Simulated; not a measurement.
# BPO4 (I-4) (96 atoms) under strain, part 3 of 3

How stiff is BPO4 (I-4) (96 atoms), and how do its levels respond to strain?

Kohn-Sham DFT, LDA, PAW (set soft_2), plane waves.

The cell: 16 B, 16 P and 64 O. Sampling is at Γ alone.

So far. Step 11 (Compressed by 1 % along x): The relaxation converged after 3 steps, 0.0748 eV below its start, with a largest force component of 0.0081 eV/Å. Step 11 (Compressed by 1 % along x): Compressed by 1 % along x: the energy stands 0.0491 eV above that of the reference, at a pressure of 0.506 GPa.

The database entry behind the starting cell is an old determination (1934), so it need not match the best structure at ambient conditions.

## (12) Sheared by 2 % in xy

A shear of the relaxed cell gives the modulus that volume changes can't reach.

input.yaml

```yaml
crystal:
  lattice:
    - [8.63638, 0.08633, 3.0e-05]
    - [0.08633, 8.63639, -8.0e-05]
    - [5.0e-05, -0.00012, 13.24075]
  atoms:
    [... the 96 atom lines of step 4 ...]
kpoints:
  mp_grid: { grid: [1, 1, 1] }
hamiltonian:
  xc: lda
scf:
  occupations: { method: fixed }
output:
  forces: true
  eigenvalues: true
  stress: true
relax:
  f_tol: 0.05
  max_steps: 70
```

The run is started by

```
$ dft run input.yaml --threads 4 --pin off --max-ram 8192MiB --backend cpu --events-out ev --progress --plain --runs-dir out
```

Numbers of over 12 decimals in the logs are rounded to 6 here.

The program printed:

```text
[...]
Crystal: 96 atoms, lattice volume = 987.491 Å³
Basis set: ecut = 420 eV, 19341 PW (Γ)
Bands: 352, of which v1, the nominal top of the filled ones, is band 256 counted from 1 (255 counted from 0)
Symmetry: 1 space group operations
[...]
k-points: 1
[...]
SCF iter   1: F=—  HF=-49617.189255 eV  |F-HF|=—  |Δ(HF+E_count)|=         —  Δρ=1.31e-2  dr2=1.37e0  ethr=1.77e-3  ⟨swp⟩=6.0  Hψ=1413  notcnv=0  defer=92
[...]
SCF iter   6: F=-49616.775145 eV  HF=-49616.775146 eV  |F-HF|=1.18e-6  |Δ(HF+E_count)|=   3.27e-6  Δρ=2.15e-5  dr2=3.41e-6  ethr=5.17e-9  ⟨swp⟩=20.0  Hψ=2761  notcnv=0
SCF 1 converged in 6 iterations: F = -49616.775145 eV  dr2 = 3.41e-6
[...]
relax step   1: F+E_penalty+E_count = -49616.77514524 eV  Δ(F+E_penalty+E_count) = +0.000e0 eV  max|allowed force component| = 6.138e-1 eV/Å  Δτ_max = 0.0000 Å  (6 SCF iters, dr2 threshold 6.25e-5 eV, accepted)
[...]
relax step   2: F+E_penalty+E_count = -49616.85624387 eV  Δ(F+E_penalty+E_count) = -8.110e-2 eV  max|allowed force component| = 3.850e-1 eV/Å  Δτ_max = 0.0037 Å  (4 SCF iters, dr2 threshold 2.35e-5 eV, accepted)
[...]
relax step   3: F+E_penalty+E_count = -49616.91026124 eV  Δ(F+E_penalty+E_count) = -5.402e-2 eV  max|allowed force component| = 1.913e-2 eV/Å  Δτ_max = 0.0048 Å  (5 SCF iters, dr2 threshold 9.27e-6 eV, accepted)
[...]
relax step   4: F+E_penalty+E_count = -49616.91026127 eV  Δ(F+E_penalty+E_count) = -3.234e-8 eV  max|allowed force component| = 1.911e-2 eV/Å  Δτ_max = 0.0000 Å  (2 SCF iters, accepted)
SCF converged after 2 iterations
Free energy (F): -49616.910261 eV
[...]
Internal energy: -49616.910261 eV  (E = F + TS)
E sigma→0 (E₀):  -49616.910261 eV
Fermi energy:    2.787790 eV
[...]
--- Forces (eV/Å), atoms counted from 1 ---
  atom   1  B     -0.00002904    -0.00023777     0.01909695
  atom   2  B     -0.00046912     0.00006870     0.01875921
  atom   3  P     -0.00007395     0.00047870     0.00654338
  atom   4  P     -0.00002389    -0.00036441     0.00663129
  atom   5  O     -0.00024380    -0.00250110    -0.00703151
  atom   6  O     -0.00000899     0.00219380    -0.00706318
  atom   7  O     -0.00062611     0.00049283    -0.00557877
  atom   8  O      0.00050768    -0.00023016    -0.00572486
  atom   9  O     -0.00010010    -0.00249264    -0.00711747
  atom  10  O      0.00027342     0.00249382    -0.00716133
  atom  11  O     -0.00053373     0.00028382    -0.00560941
  atom  12  O      0.00031976    -0.00040280    -0.00570484
  atom  13  B      0.00002796     0.00011230     0.01887111
  atom  14  B      0.00004106     0.00000107     0.01876141
[...]
atom  95  O     -0.00058877     0.00029616    -0.00556026
  atom  96  O      0.00035559    -0.00043737    -0.00564522
  max |Σ_I F_I| component: 7.97e-4 eV/Å
--- Stress (GPa, compression-positive) ---
       -0.026664      -1.165963      -0.000451
       -1.165964      -0.022480       0.001290
       -0.000451       0.001290       0.020410
  P = ⅓ Tr σ = -0.0096 GPa (-0.096 kbar)
--- Band table (eV) ---
[...]
--- Relaxed structure (4 steps of the walk, 4 accepted, 0 SCFs on fresh bases) ---
  F+E_penalty+E_count = -49616.91026127 eV   max|allowed force component| = 1.911e-2 eV/Å
  atoms:
    - { symbol: B, position: [0.000200313, 0.250170, 0.125116] }
    - { symbol: B, position: [0.250195, 0.0001653, 0.375118] }
    - { symbol: P, position: [0.00019686, 0.000166124, 1.000176] }
    - { symbol: P, position: [0.250199, 0.250167, 0.250176] }
[...]
- { symbol: O, position: [0.619408, 0.820623, 0.686316] }
```

Wall time 21 s (4 threads of Intel Xeon Platinum 8488C (Sapphire Rapids), shared host); peak memory 1.2 GiB; 75 s of CPU time.

The relaxation converged after 4 steps, 0.135 eV below its start, with a largest force component of 0.019 eV/Å.

Sheared by 2 % in xy: the energy stands 0.0685 eV above that of the reference, at a pressure of -0.00958 GPa.

## (13) Pressure against volume

Atoms are relaxed at each volume, in the scaled cell.

```
volume change (%)  volume (Å³/atom)  energy change (meV/atom)  pressure (GPa)  largest move on relaxing (Å)  bonds  gap (eV)
              -10             9.259                     23.68            8.02                          0.10    128                7.82
               -6             9.670                      7.94            4.09                          0.06    128                7.65
               -3             9.979                      2.17            1.90                          0.03    128                7.55
               +0            10.287                      0.00           -0.02                             -    128                7.44
               +3            10.596                      1.65           -1.80                          0.03    128                7.31
               +6            10.905                      6.75           -3.40                          0.06    128                7.18
```

## (14) Uniaxial strain and shear

Stress (GPa, compression positive) less that of the relaxed cell, atoms relaxed:

```csv
strain,xx,yy,zz,xy,energy change (meV/atom)
stretched by 1 % along x,-1.473,0.407,-0.432,0.012,0.37
compressed by 1 % along x,1.484,-0.388,0.472,-0.018,0.51
sheared by 2 % in xy,-0.005,-0.001,0.027,-1.169,0.71
```

## (15) Findings

The bulk modulus, from the slope of pressure against ln V over the three points nearest the relaxed volume, is 61.6 GPa; a quadratic over all points gives a pressure derivative of about 4.2. The gap goes from 7.82 eV at the smallest volume to 7.18 eV at the largest, -3.9 eV per unit of ln V by a straight line, on the run's k-points. In the Cartesian axes of the cell, finite differences give C11 = 148, C12 = -39.7, C13 = 45.2 and C66 = 58.4 GPa (the shear of 2 % is the engineering strain, εxy = 0.01).

Caveats: Strains are finite and relaxations stop at the force tolerance of the input, which can leave moduli too stiff; they are those of a static cell at zero temperature. Volumes are changed with the cell's shape held, so in an anisotropic solid the modulus lies over the one under free hydrostatic load. The program notes that the SCF threshold of the relaxations is loose for the stress.

The DFT runs together took 3.6 min of wall time.

[Logs are printed without paths, hosts, clocks, repeated set-up lines and the standing remarks that a program may print on its own settings, such as how far it seeks lower states.]

[Hosts, paths, dates, database ids (printed as entryN), source tags and the programs' standing remarks are cut or masked in the printed files.]
